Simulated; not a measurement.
# CdBr2 (layers cut from the bulk crystal): the gap up the ladder of methods

What gap does each level of theory give for CdBr2 (layers cut from the bulk crystal), and in what time?

Method: density functionals, hybrids and G0W0, plane waves, PAW.

**1. Set-up**

The cell holds 6 atoms: 4 Br and 2 Cd. Cell: a = 3.917 Å, b = 3.917 Å, c = 41.600 Å, α = 90.0°, β = 90.0°, γ = 120.0°. It derives from CdBr2. Regions: layer 1, 3 atoms (2 Br and 1 Cd); layer 2, 3 atoms (2 Br and 1 Cd). Vacuum lies along c.

The structure was relaxed with PBEsol-D3(BJ). At the settings of the band run the largest force is still 0.05 eV/Å. The runs that relaxed it are not among those shown. The default PAW set here is soft_2. Its files were made with PBE. The Coulomb interaction is cut off across the vacuum.

**2. PBEsol on the 6×6×1 mesh**

Levels along a band path and on the mesh show where this functional puts the band edges.

This step: DFT, PBEsol, plane waves, PAW.

Contents of input.yaml:

```yaml
crystal:
  lattice:
    - [3.916923109, 0.0, 0.0]
    - [-1.9584615545, 3.392154917, 0.0]
    - [0.0, 0.0, 41.6]
  atoms:
    - { symbol: Br, position: [0.0, 0.0, 0.389218264] }
    - { symbol: Cd, position: [0.3333333333, 0.6666666667, 0.4270368517] }
    - { symbol: Br, position: [0.6666666667, 0.3333333333, 0.4646310689] }
    - { symbol: Br, position: [0.0, 0.0, 0.5353627557] }
    - { symbol: Cd, position: [0.6666666667, 0.3333333333, 0.572966404] }
    - { symbol: Br, position: [0.3333333333, 0.6666666667, 0.610781736] }
  periodic: [true, true, false]
kpoints:
  mp_grid: { grid: [6, 6, 1] }
  band_path:
    path:
      - [0, 0, 0]
      - [0.5, 0, 0]
      - [0.3333333333333, 0.3333333333333, 0]
      - [0, 0, 0]
    npoints: 10
hamiltonian:
  xc: pbesol
scf:
  occupations: { method: fermi_dirac, width: 0.02 }
  n_extra_bands: 6
output:
  eigenvalues: true
  forces: true
  stress: true
  write_density: true
  write_potential: true
  elf: true
  volumetric_format: npy
```

Command:

```
dft run input.yaml --threads 4 --pin off --max-ram 17510MiB --backend cpu --events-out ev --progress --plain --runs-dir out
```

Numbers of over 12 decimals in the logs are rounded to 6 here.

Log:

```text
scf.n_extra_bands = 6 over 34 filled bands (N_el = 68.0): the run solves 40 bands
Engine: dft, aarch64-unknown-linux-gnu
Pseudopotentials: kind: paw
Pseudopotential: Br, paw, valence charge 7, recommended cutoff 420 eV (normal), Br.paw
Pseudopotential: Cd, paw, valence charge 20, recommended cutoff 420 eV (normal), Cd.paw
Functional definition: PBEsol
  exchange = pbesol_x
  correlation = pbesol_c
Crystal: 6 atoms, lattice volume = 552.731 Å³
Basis set: ecut = 420 eV, 10939 PW (Γ), exchange–correlation on 54×54×576 points (8 copies of the dense FFT grid, shifted against one another)
Bands: 40, of which v1, the nominal top of the filled ones, is band 34 counted from 1 (33 counted from 0)
Symmetry: 6 space group operations
Space group: P3m1 (ITA 156), of the structure as read, at distance tolerance 8.2e-5 Å
k-points: 7 of 36 (time reversal used)
Non-local potential: Br, projectors of the file, l = 0: 2, l = 1: 2, l = 2: 2
Non-local potential: Cd, projectors of the file, l = 0: 3, l = 1: 2, l = 2: 2, l = 3: 1
PAW form: soft (Blöchl's): semilocal exchange-correlation on the pseudo side does not see the compensation charge
PAW frozen core: Br, regenerated for the run's functional, and the local potential with it (the file was generated under x = pbe(κ = 0.804, μ = 0.219515), c = pbe(β = 0.066725))
PAW frozen core: Cd, regenerated for the run's functional, and the local potential with it (the file was generated under x = pbe(κ = 0.804, μ = 0.219515), c = pbe(β = 0.066725))
PAW one-centre angular grid: Br, 110 points (default); XC on 64 Gauss nodes
PAW one-centre angular grid: Cd, 590 points (default); XC on 64 Gauss nodes
Initial density: superposition of atomic densities (neutral atoms: chi_scale 0, normalization atom), corrected by the library's trained network
Initial wavefunctions: pseudopotential atomic-orbital guess
Functional: x = pbesol(κ = 0.804, μ = 0.123457), c = pbesol(β = 0.046)
SCF iter   1: F=—  HF=-27319.108939 eV  |F-HF|=—  |Δ(HF+E_count)|=         —  Δρ=1.82e-3  dr2=2.22e-2  ethr=1.77e-3  ⟨swp⟩=21.9  Hψ=2069  notcnv=0
preconditioner: auto → Resta (q_TF=auto, 1.924 Å⁻¹)  ε∞=2.0  [insulator: Δε(μ)=3.045 eV  Ē_g=11.419 eV  σ=0.020 eV  W_gap=1.00  n_scr=66 (ndim 8)  ℏωp=11.4 eV  f_vac=0.696  D(μ)=0.00/eV (n_scr^D=0)  ε∞_Penn≈2.0  vacuum switching on, ρ_ref=9.5e-3 e/Å³]
SCF iter   2: F=—  HF=-27319.109134 eV  |F-HF|=—  |Δ(HF+E_count)|=   1.95e-4  Δρ=7.38e-4  dr2=2.75e-3  ethr=3.27e-5  ⟨swp⟩=3.6  Hψ=811  notcnv=0  defer=12
SCF iter   3: F=—  HF=-27319.108875 eV  |F-HF|=—  |Δ(HF+E_count)|=   2.59e-4  Δρ=2.15e-4  dr2=1.70e-4  ethr=4.04e-6  ⟨swp⟩=3.3  Hψ=656  notcnv=0  defer=12
SCF iter   4: F=—  HF=-27319.108908 eV  |F-HF|=—  |Δ(HF+E_count)|=   3.28e-5  Δρ=8.48e-5  dr2=4.61e-5  ethr=2.50e-7  ⟨swp⟩=2.1  Hψ=508  notcnv=0  defer=12
SCF iter   5: F=—  HF=-27319.109113 eV  |F-HF|=—  |Δ(HF+E_count)|=   2.05e-4  Δρ=1.71e-5  dr2=3.15e-6  ethr=6.78e-8  ⟨swp⟩=3.3  Hψ=589  notcnv=0  defer=12
SCF iter   6: F=—  HF=-27319.109114 eV  |F-HF|=—  |Δ(HF+E_count)|=   1.48e-6  Δρ=1.06e-5  dr2=1.74e-6  ethr=4.63e-9  ⟨swp⟩=2.9  Hψ=549  notcnv=0  defer=12
SCF iter   7: F=-27319.109114 eV  HF=-27319.109114 eV  |F-HF|=7.14e-8  |Δ(HF+E_count)|=   1.77e-7  Δρ=3.65e-6  dr2=5.64e-8  ethr=1.47e-10  ⟨swp⟩=24.9  Hψ=3250  notcnv=0
SCF 1 converged in 7 iterations: F = -27319.109114 eV  dr2 = 5.64e-8
[...]
NSCF: frozen V_eff on 31 k-points
WARN: The output density's exchange-correlation potential varies sharply where the density is thin. Do not read a vacuum level from v_tot or v_xc, or from such a field of the output density. On a cell that repeats whose density bears no net charge and no dipole along the vacuum's axis use v_es (v_loc + v_h of the components); under efield.dipole_correction with no amplitude use v_es + v_field, which holds any externa [...]
SCF converged after 7 iterations
Free energy (F): -27319.109114 eV
Harris-Foulkes:  -27319.109114 eV  (|F-HF|=7.14e-8)
Internal energy: -27319.109114 eV  (E = F + TS)
E sigma→0 (E₀):  -27319.109114 eV
Fermi energy:    -5.531836 eV
--- Per-component energies (eV) ---
  E_band       = -1906.748969
  E_kinetic    = 1543.369254
  E_local      = -219784.657982  (includes V_loc(G=0)·N_el)
  E_nonlocal   = 358.968676
  E_hartree    = 108980.919815
  E_xc         = -1395.385138
  E_vxc        = -855.341090  (∫ρ·V_xc dr)
  E_paw        = -16842.501031  (= ΣΔE_a)
  E_vpaw       = -1130.926758  (= ΣTr[D̂ρ^β])
  E_aug_tail   = 0.000023  (compensation charges beyond the density's cutoff)
  E_ewald      = 99819.124268
  E_core_change = 1.053001  (= ΣΔE_core)
  E_smearing   = -0.000000  (= −TS)
  E_closure    = 0.000000  (closes the sum)
  Σ components = -27319.109114   (vs F -27319.109114, Δ=0.00e0)
--- Forces (eV/Å), atoms counted from 1 ---
  atom   1  Br    -0.00000000    -0.00000000    -0.05075356
  atom   2  Cd     0.00000000     0.00000000    -0.05276984
  atom   3  Br     0.00000000     0.00000000    -0.02687152
  atom   4  Br     0.00000000     0.00000000     0.02702102
  atom   5  Cd    -0.00000000    -0.00000000     0.05266514
  atom   6  Br    -0.00000000    -0.00000000     0.05071233
  max |Σ_I F_I| component: 3.58e-6 eV/Å
--- 2D stress c σ (N/m, compression-positive) ---
        1.518907       0.000000       0.000000
        0.000000       1.518907       0.000000
        0.000000       0.000000       0.000000
  P = ½ c Tr σ = 1.5189 N/m
--- Band table (eV; the first three rows and the last of 7) ---
  k-point 0: bands = [... 30 lower, -7.1684, -7.1684, -7.0806, -7.0806, -4.0095, -3.2692, -1.8427 (-1.8427°), -1.8390 (-1.8390°), ... 2 higher]
  k-point 1: bands = [... 30 lower, -7.7882, -7.3554, -7.2345, -7.1072, -3.1529, -2.8421, -0.9974 (-0.9974°), -0.9435 (-0.9435°), ... 2 higher]
  k-point 2: bands = [... 30 lower, -7.7578, -7.3476, -7.3338, -7.1663, -3.1090, -2.8655, -1.1795, -0.8422, ... 2 higher]
  k-point 6: bands = [... 30 lower, -7.8964, -7.6555, -7.6486, -7.4048, -2.6844, -2.6471, -0.0500, 0.1652, ... 2 higher]
  ° read free of the cell's end (the report's vacuum.weakly_bound_levels)
```

It took 11 s on 4 threads of Arm Neoverse V2, shared host; peak memory 1 GiB; 44 s of CPU time.

In the SCF lines HF is the Harris–Foulkes energy and dr2 the Hartree energy of the density residual, in eV; the loop may stop once dr2 is under the threshold and the program's other checks hold. Hψ counts applications of the Hamiltonian.

This step gave:

| Quantity | Value |
| --- | --- |
| filled bands | 34 |
| gap | 3.071 eV |
| valence top at | Γ |
| conduction bottom at | Γ |
| least direct gap | 3.071 eV |
| cell height | 41.6 Å |
| thickness between outer atoms | 9.217 Å |
| ionisation potential (top face) | 7.079 eV |
| electron affinity (top face) | 4.008 eV |

Over mesh and path the gap is 3.071 eV, direct, at k = Γ. The program's warnings for this run: xc potential rough in thin density.

**3. PBEsol+SOC on the 6×6×1 mesh**

This run has two-component orbitals with spin-orbit coupling.

This step: DFT, PBEsol with spin-orbit coupling, plane waves, PAW.

input.yaml, the sections that differ from step 2:

```yaml
kpoints:
  mp_grid: { grid: [6, 6, 1] }
  band_path:
    path: [[0.0, 0.0, 0.0], [0.5, 0.0, 0.0], [0.3333333333, 0.3333333333, 0.0]]
    npoints: 1
scf:
  occupations: { method: fixed }
  n_extra_bands: 12
magnetization:
  noncollinear: true
  spin_orbit: true
output:
  eigenvalues: true
  forces: true
  stress: true
# crystal, hamiltonian: as in step 2
```

Log:

```text
[...]
non-collinear run that drives no moment, with spin-orbit: no starting moment large enough to seed its density (crystal.atoms[].spin), no starting occupations that ask for one, no magnetisation constraint and no magnetic field, so the semilocal B_xc is pinned to zero
Crystal: 6 atoms, lattice volume = 552.731 Å³
Basis set: ecut = 420 eV, 10939 PW (Γ), exchange–correlation on 54×54×576 points (8 copies of the dense FFT grid, shifted against one another)
Bands: 80, of which v1, the nominal top of the filled ones, is band 68 counted from 1 (67 counted from 0)
Symmetry: 6 space group operations + 6 with time reversal
[...]
k-points: 7 of 36 (time reversal used)
Projection manifold: j_resolved (fully-relativistic pseudo-atomic orbitals)
[...]
atom   3  Br     0.00000000     0.00000000    -0.02627732
  atom   4  Br     0.00000000     0.00000000     0.02637890
  atom   5  Cd    -0.00000000     0.00000000     0.05265074
  atom   6  Br    -0.00000000    -0.00000000     0.05126118
  max |Σ_I F_I| component: 7.07e-6 eV/Å
--- 2D stress c σ (N/m, compression-positive) ---
        1.517245       0.000000       0.000000
        0.000000       1.517245       0.000000
        0.000000       0.000000       0.000000
  P = ½ c Tr σ = 1.5172 N/m
--- Band table (eV; the first three rows and the last of 7) ---
  k-point 0: bands = [... 64 lower, -7.0036, -7.0036, -6.9147, -6.9147, -4.0012, -4.0012, -3.2602, -3.2602, ... 8 higher]
  k-point 1: bands = [... 64 lower, -7.2001, -7.1963, -7.0554, -7.0551, -3.1466, -3.1438, -2.8373, -2.8335, ... 8 higher]
  k-point 2: bands = [... 64 lower, -7.2988, -7.2615, -7.0881, -7.0790, -3.1079, -3.0976, -2.8663, -2.8534, ... 8 higher]
  k-point 6: bands = [... 64 lower, -7.5983, -7.5863, -7.4058, -7.3740, -2.6828, -2.6815, -2.6439, -2.6387, ... 8 higher]
  ° read free of the cell's end (the report's vacuum.weakly_bound_levels)
[key lines of the parts left out:]
SCF converged after 9 iterations
Magnetization: |M| = 0.0000 μB,  M = (+0.0000, +0.0000, +0.0000) μB
Free energy (F): -27325.800200 eV
Fermi energy:    -6.914714 eV
```

The job ended after 39 s (4 threads; peak memory 2.9 GiB).

Numbers from this step:

```
gap                             : 2.913 eV
valence top at                  : Γ
conduction bottom at            : Γ
least direct gap                : 2.913 eV
cell height                     : 41.6 Å
thickness between outer atoms   : 9.217 Å
ionisation potential (top face) : 6.913 eV
electron affinity (top face)    : 3.999 eV
```

Over mesh and listed points the gap is 2.913 eV, direct, at k = Γ. PBEsol+SOC against PBEsol: 2.913 − 3.071 = −0.158 eV, with the same mesh, set of files (read in its fully relativistic form for the spin-orbit run) and cutoff, and both edges at the same k points. The spin-orbit run sees mesh and listed points alone, so its gap is an upper bound: the coupling can move an edge off these points, the more so as this crystal has no centre of inversion, and the change over the zone, its sign included where it is small, is not known.

**4. HSE06 on the 3×3×1 mesh**

HSE06 mixes in a quarter of exact exchange at short range.

This step: DFT, HSE06, plane waves, PAW.

input.yaml, as its differences from that of step 3:

```diff
@@ -14,3 +14,3 @@
 kpoints:
-  mp_grid: { grid: [6, 6, 1] }
+  mp_grid: { grid: [3, 3, 1] }
   band_path:
@@ -19,12 +19,7 @@
 hamiltonian:
-  xc: pbesol
+  xc: hse06
 scf:
   occupations: { method: fixed }
-  n_extra_bands: 12
-magnetization:
-  noncollinear: true
-  spin_orbit: true
+  n_extra_bands: 6
 output:
   eigenvalues: true
-  forces: true
-  stress: true
```

Log:

```text
[...]
exact exchange: scf.exx.singularity resolves to wigner_seitz, which cuts the screened interaction at the faces of the exchange supercell's Wigner-Seitz cell, so that each pair interacts once, at the shortest of its separations (the periodic images that this leaves out come, for a point-like exchange hole, to about 0.001 eV on a filled level). The cut falls within the interaction's reach, and what an exchange supercel [...]
[...]
Internal energy: -27661.912626 eV  (E = F + TS)
E sigma→0 (E₀):  -27661.912626 eV
Fermi energy:    -7.888980 eV
[...]
--- Band table (eV) ---
  k-point 0: bands = [... 30 lower, -7.9797, -7.9797, -7.8890, -7.8890, -3.4663, -2.7424, -1.2992, -1.2956, ... 2 higher]
  k-point 1: bands = [... 30 lower, -8.5822, -8.1594, -8.1392, -7.9697, -2.5454, -2.2958, -0.6540, -0.3278, ... 2 higher]
  k-point 2: bands = [... 30 lower, -8.7311, -8.4789, -8.4689, -8.2168, -2.1108, -2.0673, 0.5052, 0.7294, ... 2 higher]
  the weakly bound empty levels are not read free of the cell's end (exact_exchange)
[key lines of the parts left out:]
Free energy (F): -27661.912626 eV
```

It took 79 s on 4 threads; peak memory 4 GiB; 4.7 min of CPU time.

Numbers from this step:

| Quantity | Value |
| --- | --- |
| gap | 4.423 eV |
| valence top at | Γ |
| conduction bottom at | Γ |
| least direct gap | 4.423 eV |
| ionisation potential (top face) | 7.887 eV |
| electron affinity (top face) | 3.464 eV |
| exact-exchange fraction | 0.25 |

Over mesh and listed points the gap is 4.423 eV, direct, at k = Γ. HSE06 against PBEsol: 4.423 − 3.071 = +1.352 eV. The runs also differ in mesh (6×6×1 and 3×3×1), so how much of this comes from the functional alone is not known.

**5. G0W0@PBEsol, 6×6×1 mesh, 657 empty bands, screening to 65 eV**

G0W0 replaces the xc potential by a self-energy built once from the orbitals of the start. Levels are corrected in the window of bands that the input names, at points of the mesh.

This step: G0W0 on PBEsol, plane waves, PAW.

input.yaml, as its differences from that of step 4:

```diff
@@ -14,12 +14,13 @@
 kpoints:
-  mp_grid: { grid: [3, 3, 1] }
-  band_path:
-    path: [[0.0, 0.0, 0.0], [0.5, 0.0, 0.0], [0.3333333333, 0.3333333333, 0.0]]
-    npoints: 1
+  mp_grid: { grid: [6, 6, 1] }
 hamiltonian:
-  xc: hse06
+  xc: pbesol
 scf:
   occupations: { method: fixed }
-  n_extra_bands: 6
-output:
-  eigenvalues: true
+  convergence: { dr2_threshold: 1.0e-10 }
+gw:
+  n_empty_bands: 657
+  ecut_chi: 65.0
+  qp_bands: [v2, c2]
+  qp_kpoints: band_edges
+  screening: { model: contour_deformation }
```

Log:

```text
[...]
Crystal: 6 atoms, lattice volume = 552.731 Å³
Basis set: ecut = 420 eV, 10939 PW (Γ)
Bands: 41, of which v1, the nominal top of the filled ones, is band 34 counted from 1 (33 counted from 0)
Symmetry: 6 space group operations
[...]
k-points: 7 of 36 (time reversal used)
[...]
1    36     -2.8421   -10.8437    -3.3442   -15.3480  0.8101    -1.6656    -1.6821  root
[...]
6    33     -7.6487   -20.6397     2.5889   -17.0313  0.7751    -8.6877    -8.6680  root
     6    34     -7.4048   -20.9511     2.5405   -17.4055  0.7776    -8.4279    -8.4099  root
     6    35     -2.6844   -10.3667    -3.5307   -15.0993  0.8070    -1.4637    -1.4825  root
     6    36     -2.6471   -10.5229    -3.5457   -15.2861  0.8059    -1.4101    -1.4297  root
[key lines of the parts left out:]
SCF converged after 11 iterations
Free energy (F): -27319.109248 eV
Fermi energy:    -7.080619 eV
```

It took 17 min on 4 threads; peak memory 9.8 GiB.

Numbers from this step:

| Property | Result |
| --- | --- |
| bands summed | 691 |
| plane waves in the screening matrix | 709 |
| G0W0 gap over the corrected points | 4.980 eV |
| k of the valence top | 0, 0, 0 |
| k of the conduction bottom | 0, 0, 0 |
| starting gap on the mesh | 3.071 eV |
| Z at the valence top | 0.7816 |
| Z at the conduction bottom | 0.8243 |
| least direct G0W0 gap over the corrected points | 4.980 eV |

Over all 7 irreducible mesh points the G0W0 gap is 4.980 eV, direct, at k = Γ. The PBEsol gap of this run on the mesh is 3.071 eV. The two states that bound the G0W0 gap lie that far apart at the start, so the correction of the gap is 4.980 − 3.071 = +1.909 eV.

**6. The ladder**

Each gap is the least one over the points named; times are wall times on shared hosts, not benchmarks. A G0W0 time includes the run's own self-consistent start. Runs with listed points see these and the mesh alone, so an edge that moves elsewhere is missed. Rows marked * are further runs, not shown as steps, whose inputs differ from the G0W0 step on the same start in the columns given; solver thresholds can differ too.

```
       level   mesh       files, cutoff  bands summed, screening                         points  gap (eV)  valence top  conduction bottom  least direct gap (eV)     time
      PBEsol  6×6×1  soft_2 PAW, 420 eV                        -                  mesh and path     3.071            Γ                  Γ                  3.071     11 s
  PBEsol+SOC  6×6×1  soft_2 PAW, 420 eV                        -         mesh and listed points     2.913            Γ                  Γ                  2.913     39 s
       HSE06  3×3×1  soft_2 PAW, 420 eV                        -         mesh and listed points     4.423            Γ                  Γ                  4.423     79 s
G0W0@PBEsol*  6×6×1  soft_2 PAW, 420 eV               305, 36 eV  all 7 irreducible mesh points     5.004            Γ                  Γ                  5.004  2.9 min
 G0W0@PBEsol  6×6×1  soft_2 PAW, 420 eV               691, 65 eV  all 7 irreducible mesh points     4.980            Γ                  Γ                  4.980   17 min
```

**7. Outcome**

| Item | Value |
| --- | --- |
| PBEsol, over mesh and path | 3.071 eV |
| PBEsol+SOC, over mesh and listed points | 2.913 eV |
| HSE06, over mesh and listed points | 4.423 eV |
| G0W0@PBEsol (691 bands, 6×6×1), over all 7 irreducible mesh points | 4.980 eV |
| known limits | finite bands, screening cutoff and k mesh; no spin-orbit coupling in G0W0; d shells not analysed; screening cutoff under 40 eV in some runs |

**Reading.** The rows run from 2.913 eV (PBEsol+SOC) to 5.004 eV (G0W0@PBEsol (305 bands, 6×6×1)). They differ in mesh, bands and screening cutoff of G0W0 and the points over which the gap was sought as well as in level, so only pairs that share these are like for like. PBEsol+SOC against PBEsol: 2.913 − 3.071 = −0.158 eV, with the same mesh, set of files (read in its fully relativistic form for the spin-orbit run) and cutoff, and both edges at the same k points. The spin-orbit run sees mesh and listed points alone, so its gap is an upper bound: the coupling can move an edge off these points, the more so as this crystal has no centre of inversion, and the change over the zone, its sign included where it is small, is not known. G0W0@PBEsol (691 bands, 6×6×1) moves the gap of its own start on the mesh by 4.980 − 3.071 = +1.909 eV, between the same two levels. Both edges that PBEsol shows over mesh and path lie at k points where levels were corrected. Levels at other points were not corrected, so a lower G0W0 gap elsewhere in the zone is not ruled out. What spin-orbit coupling does to the G0W0 levels was not computed, so no sum with the G0W0 gap is formed. For G0W0@PBEsol: from 305 bands and 36 eV to 691 bands and 65 eV the gap moves by 4.980 − 5.004 = −0.024 eV; bands and screening cutoff rise together, so their parts are not told apart. Two runs can't test a law of convergence, so the limit is not known. The G0W0 runs are scalar-relativistic. One-shot GW is known to converge slowly in bands for compounds with shallow d shells. The cell holds Cd; the filling of the d shell and its place against the gap were not analysed here. No pair of G0W0 runs that differ in the mesh alone is shown (6×6×1 is a supercell whose nearest images lie 24 Å apart), so the error from the mesh is not known here. G0W0 is shown with one set of atomic data (soft_2 PAW), so the error from the files is not known here. A screening cutoff under 40 eV is crude: G0W0@PBEsol with 305 bands at 36 eV.

[Paths, hosts, dates, memory and timing lines, banners, echoed tables and standing remarks are left out of the program output.]

[Logs are printed without paths, hosts, clocks, repeated set-up lines and the standing remarks that a program may print on its own settings, such as how far it seeks lower states.]

[Runs of the session that timed out or met a known fault of the program may be left out.]

[Cells called generated may have been cut or substituted from an entry of the Crystallography Open Database or the Materials Project.]

[Hosts, paths, dates, database ids (printed as entryN), source tags and the programs' standing remarks are cut or masked in the printed files.]
